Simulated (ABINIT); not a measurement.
**Cs2SnI6 (Fm-3m): changed settings of a GW run in ABINIT**

Aim: change inputs of a GW run on Cs2SnI6 (Fm-3m) and see what moves.

Method: PBE and many-body steps on it, plane waves, in ABINIT 10.8.3.

This is a report of a sequence of runs, with most program output left out.

## (1) The structure

It takes space group Fm-3m (No. 225, cubic). Conventional cell: a = 11.628 Å, b = 11.628 Å, c = 11.628 Å, α = 90.00°, β = 90.00°, γ = 90.00°. Cs has 12 I at 4.11 Å nearest. Sn has 6 I at 2.85 Å nearest. I has 1 Sn at 2.85 Å and 4 Cs at 4.11 Å nearest. Farther neighbours and most contacts between anions are not listed.

Coordinates:

```cif
data_structure
_symmetry_space_group_name_H-M 'Fm-3m'
_symmetry_Int_Tables_number 225
_cell_length_a 11.6276
_cell_length_b 11.6276
_cell_length_c 11.6276
_cell_angle_alpha 90.000
_cell_angle_beta 90.000
_cell_angle_gamma 90.000
_cell_volume 1572.06
loop_
_atom_site_label
_atom_site_type_symbol
_atom_site_symmetry_multiplicity
_atom_site_Wyckoff_symbol
_atom_site_fract_x
_atom_site_fract_y
_atom_site_fract_z
_atom_site_occupancy
Cs1 Cs 8 c 0.25000 0.75000 0.75000 1
Sn1 Sn 4 a 0.00000 0.00000 0.00000 1
I1 I 24 e 0.24536 0.00000 0.00000 1
```

The cell and positions come from the Crystallography Open Database and are kept as given unless a step says otherwise. Spin-orbit coupling is left out unless a step names it.

## (2) Screening, 2×2×2 mesh, 279 bands, screening to 108.8 eV

This step: ABINIT 10.8.3; RPA screening on PBE, plane waves, norm-conserving pseudopotentials.

The RPA dielectric matrix is built and inverted for each q.

The input, run.abi:

```
acell 3*1.0 Angstrom
rprim 
  -0.000000000000 5.813800000000 5.813800000000
  5.813800000000 -0.000000000000 5.813800000000
  5.813800000000 5.813800000000 -0.000000000000
ntypat 3
znucl 55 50 53
natom 9
typat 1 1 2 3 3 3 3 3 3
xred 
  0.250000000000 0.250000000000 0.250000000000
  0.750000000000 0.750000000000 0.750000000000
  0.000000000000 0.000000000000 0.000000000000
  0.754640000000 0.245360000000 0.245360000000
  0.245360000000 0.754640000000 0.245360000000
  0.245360000000 0.754640000000 0.754640000000
  0.754640000000 0.245360000000 0.754640000000
  0.245360000000 0.245360000000 0.754640000000
  0.754640000000 0.754640000000 0.245360000000
pp_dirpath "pseudos"
pseudos "Cs.upf, Sn.upf, I.upf"
ecut 32
ngkpt 2 2 2
nshiftk 1
shiftk 0 0 0
kptopt 1
chksymbreak 0
istwfk *1
occopt 1
irdwfk 1
optdriver 3
nband 279
ecuteps 4
inclvkb 2
awtr 1
symchi 1
indata_prefix "in"
outdata_prefix "out"
tmpdata_prefix "tmp"
```

Started as:

```bash
OMP_NUM_THREADS=1 mpirun -n 16 abinit run.abi > log
```

Wall time 2.6 min (16 MPI ranks of Arm Neoverse V1, shared host); peak memory 16 GiB; 42 min of CPU time.

Numbers from this step:

* ε∞ with local fields, on this mesh, along the program's q direction: 12.49
* the same without local fields: 14.73
* plasma frequency: 16.11 eV
* plane waves in the screening matrix: 965

Local fields lower ε∞ by 15 %. On a Γ-centred mesh this coarse the value itself is usually too large, while a short band sum pulls it down.

## (3) Base

The self-energy is evaluated for the states that the input lists, and the levels follow from it, in one-shot runs by the linearised quasiparticle equation.

This step: G0W0 on PBE, plane waves, norm-conserving pseudopotentials.

run.abi: that of step 2 with these lines changed.

```diff
@@ -30,8 +30,15 @@
 irdwfk 1
-optdriver 3
+optdriver 4
 nband 279
+gwcalctyp 0
+ecutsigx 32
+symsigma 1
+nkptgw 1
+kptgw 
+  0.0000000000 0.0000000000 0.0000000000
+bdgw 
+  35 41
 ecuteps 4
-inclvkb 2
-awtr 1
-symchi 1
+irdscr 1
+ppmodel 1
 indata_prefix "in"
```

Run time: 30 s. Hardware: 16 MPI ranks; peak memory 9.7 GiB.

Numbers from this step:

```
G0W0 gap on the points computed              : 1.091 eV
starting gap on the mesh                     : 0.1377 eV
k of the valence top                         : 0, 0, 0
k of the conduction bottom                   : 0, 0, 0
Z at the valence top                         : 0.783
Z at the conduction bottom                   : 0.789
least direct G0W0 gap on the computed points : 1.091 eV
```

The gap on the mesh goes from 0.14 eV to 1.09 eV, a correction of +0.95 eV.

## (4) Exchange cutoff

run.abi: that of step 3 with these lines changed.

```diff
@@ -33,3 +33,3 @@
 gwcalctyp 0
-ecutsigx 32
+ecutsigx 4.8
 symsigma 1
```

Elapsed: 27 s, on 16 MPI ranks; peak memory 8.8 GiB; 7.2 min of CPU time.

Numbers from this step:

| Property | Result |
| --- | --- |
| G0W0 gap on the points computed | 1.175 eV |
| starting gap on the mesh | 0.1377 eV |
| k of the valence top | 0, 0, 0 |
| k of the conduction bottom | 0, 0, 0 |
| Z at the valence top | 0.783 |
| Z at the conduction bottom | 0.789 |
| least direct G0W0 gap on the computed points | 1.175 eV |

## (5) Broadening of the poles

run.abi: that of step 4 with these lines changed.

```diff
@@ -33,3 +33,3 @@
 gwcalctyp 0
-ecutsigx 4.8
+ecutsigx 32
 symsigma 1
@@ -43,2 +43,3 @@
 ppmodel 1
+zcut 0.01 eV
 indata_prefix "in"
```

Run time: 29 s. Hardware: 16 MPI ranks; peak memory 9.8 GiB.

Numbers from this step:

```
G0W0 gap on the points computed              : 1.091 eV
starting gap on the mesh                     : 0.1377 eV
k of the valence top                         : 0, 0, 0
k of the conduction bottom                   : 0, 0, 0
least direct G0W0 gap on the computed points : 1.091 eV
```

Against G0W0 in ABINIT (2×2×2 mesh, 279 bands, screening to 108.8 eV, Godby-Needs plasmon pole), the gap moves by +0.000 eV.

## (6) Scissors in G

run.abi: that of step 5 with these lines changed.

```diff
@@ -43,3 +43,3 @@
 ppmodel 1
-zcut 0.01 eV
+mbpt_sciss 0.5 eV
 indata_prefix "in"
```

Run time: 29 s. Hardware: 16 MPI ranks; peak memory 9.8 GiB.

Numbers from this step:

```
G0W0 gap on the points computed              : 1.145 eV
starting gap on the mesh                     : 0.1377 eV
k of the valence top                         : 0, 0, 0
k of the conduction bottom                   : 0, 0, 0
Z at the valence top                         : 0.784
Z at the conduction bottom                   : 0.792
least direct G0W0 gap on the computed points : 1.145 eV
```

## (7) Smaller part of the screening matrix

run.abi: that of step 6 with these lines changed.

```diff
@@ -40,6 +40,5 @@
   35 41
-ecuteps 4
+ecuteps 2
 irdscr 1
 ppmodel 1
-mbpt_sciss 0.5 eV
 indata_prefix "in"
```

Wall time 12 s (16 MPI ranks); peak memory 6.7 GiB.

This step gave:

| Item | Value |
| --- | --- |
| G0W0 gap on the points computed | 1.039 eV |
| starting gap on the mesh | 0.1377 eV |
| k of the valence top | 0, 0, 0 |
| k of the conduction bottom | 0, 0, 0 |
| Z at the valence top | 0.787 |
| Z at the conduction bottom | 0.793 |
| least direct G0W0 gap on the computed points | 1.039 eV |

## (8) Point off the mesh

run.abi: that of step 7 with these lines changed.

```diff
@@ -37,6 +37,6 @@
 kptgw 
-  0.0000000000 0.0000000000 0.0000000000
+  0.137 0.291 0
 bdgw 
-  35 41
-ecuteps 2
+  37 38
+ecuteps 4
 irdscr 1
```

Elapsed: 3.8 s, on 16 MPI ranks; peak memory 0.71 GiB.

The run stopped with an error after 3.8 s.

The program's words: k-point [ 1.3700E-01,  2.9100E-01,  0.0000E+00]  not in the list of k points treated in the preparatory SCF run. Change kptgw, or shiftk of previous run.

The fault put into this input: point off the mesh.

## (9) Contour deformation on a plasmon-pole file

run.abi: that of step 8 with these lines changed.

```diff
@@ -32,3 +32,3 @@
 nband 279
-gwcalctyp 0
+gwcalctyp 2
 ecutsigx 32
@@ -37,8 +37,7 @@
 kptgw 
-  0.137 0.291 0
+  0.0000000000 0.0000000000 0.0000000000
 bdgw 
-  37 38
+  35 41
 ecuteps 4
 irdscr 1
-ppmodel 1
 indata_prefix "in"
```

The job ended after 9 s (16 MPI ranks; peak memory 6.8 GiB).

The run stopped with an error after 9 s.

The fault put into this input: contour deformation on a plasmon-pole file.

## (10) Side by side

Times are wall times on 16 MPI ranks of Arm Neoverse V1, shared host, good to a factor of about two. A run's time includes the screening step that it read.

```tsv
run	mesh	bands	screening cutoff (eV)	DFT gap (eV)	gap on the mesh (eV)	direct (eV)	ε∞ used	time
base	2×2×2	279	108.8	0.138	1.091	1.091	12.49	3.1 min
exchange cutoff	2×2×2	279	108.8	0.138	1.175	1.175	12.49	3.1 min
broadening of the poles	2×2×2	279	108.8	0.138	1.091	1.091	12.49	3.1 min
scissors in G	2×2×2	279	108.8	0.138	1.145	1.145	12.49	3.1 min
smaller part of the screening matrix	2×2×2	279	54.4	0.138	1.039	1.039	12.49	2.8 min
```

## (11) What came out

* base: 1.091 eV
* exchange cutoff: 1.175 eV
* broadening of the poles: 1.091 eV
* scissors in G: 1.145 eV
* smaller part of the screening matrix: 1.039 eV
* known limits: not at the basis limit; exchange with frozen shells missing; no spin-orbit coupling; coarse k mesh

**Reading.** Exchange cutoff: +0.084 eV against base (keys changed: ecutsigx). Broadening of the poles: no change against base (keys changed: zcut). Scissors in G: +0.054 eV against base (keys changed: mbpt_sciss). Smaller part of the screening matrix: −0.052 eV against base (keys changed: ecuteps). Bands and cutoff are finite, so the gap is not at the basis limit. The miss can reach some tenths of an eV and take either sign; the mesh is an error of its own. In the G0W0 runs levels were corrected at 1 k point alone, so a gap called «on the mesh» is the least over those, and an edge elsewhere would be missed. The 2×2×2 mesh is coarse for this cell, which bears on the long-range parts of exchange and screening. The norm-conserving file of at least one element keeps a d shell over frozen s and p shells of the same row. Exchange with those shells is missing from the self-energy, an error of 0.3 to 0.9 eV in cases checked, whose sign depends on which edge lies on those atoms. The many-body steps are scalar-relativistic: spin-orbit coupling is not in them.

[Paths, hosts, dates, memory and timing lines, banners, echoed tables and standing remarks are left out of the program output.]

[Logs are printed without paths, hosts, clocks, repeated set-up lines and the standing remarks that a program may print on its own settings, such as how far it seeks lower states.]

[Runs of the session that timed out or met a known fault of the program may be left out.]

[Hosts, paths, dates, database ids (printed as entryN), source tags and the programs' standing remarks are cut or masked in the printed files.]

[G0W0 gaps are taken among the corrected bands and points alone; a level outside them can change the order at an edge.]

[Where the unnamed code stands beside ABINIT at settings called matched, ABINIT's density can come from a denser mesh and the files from another edition; pairs whose starting gaps differed by over 0.03 eV were left out, so agreement reads better than it is.]
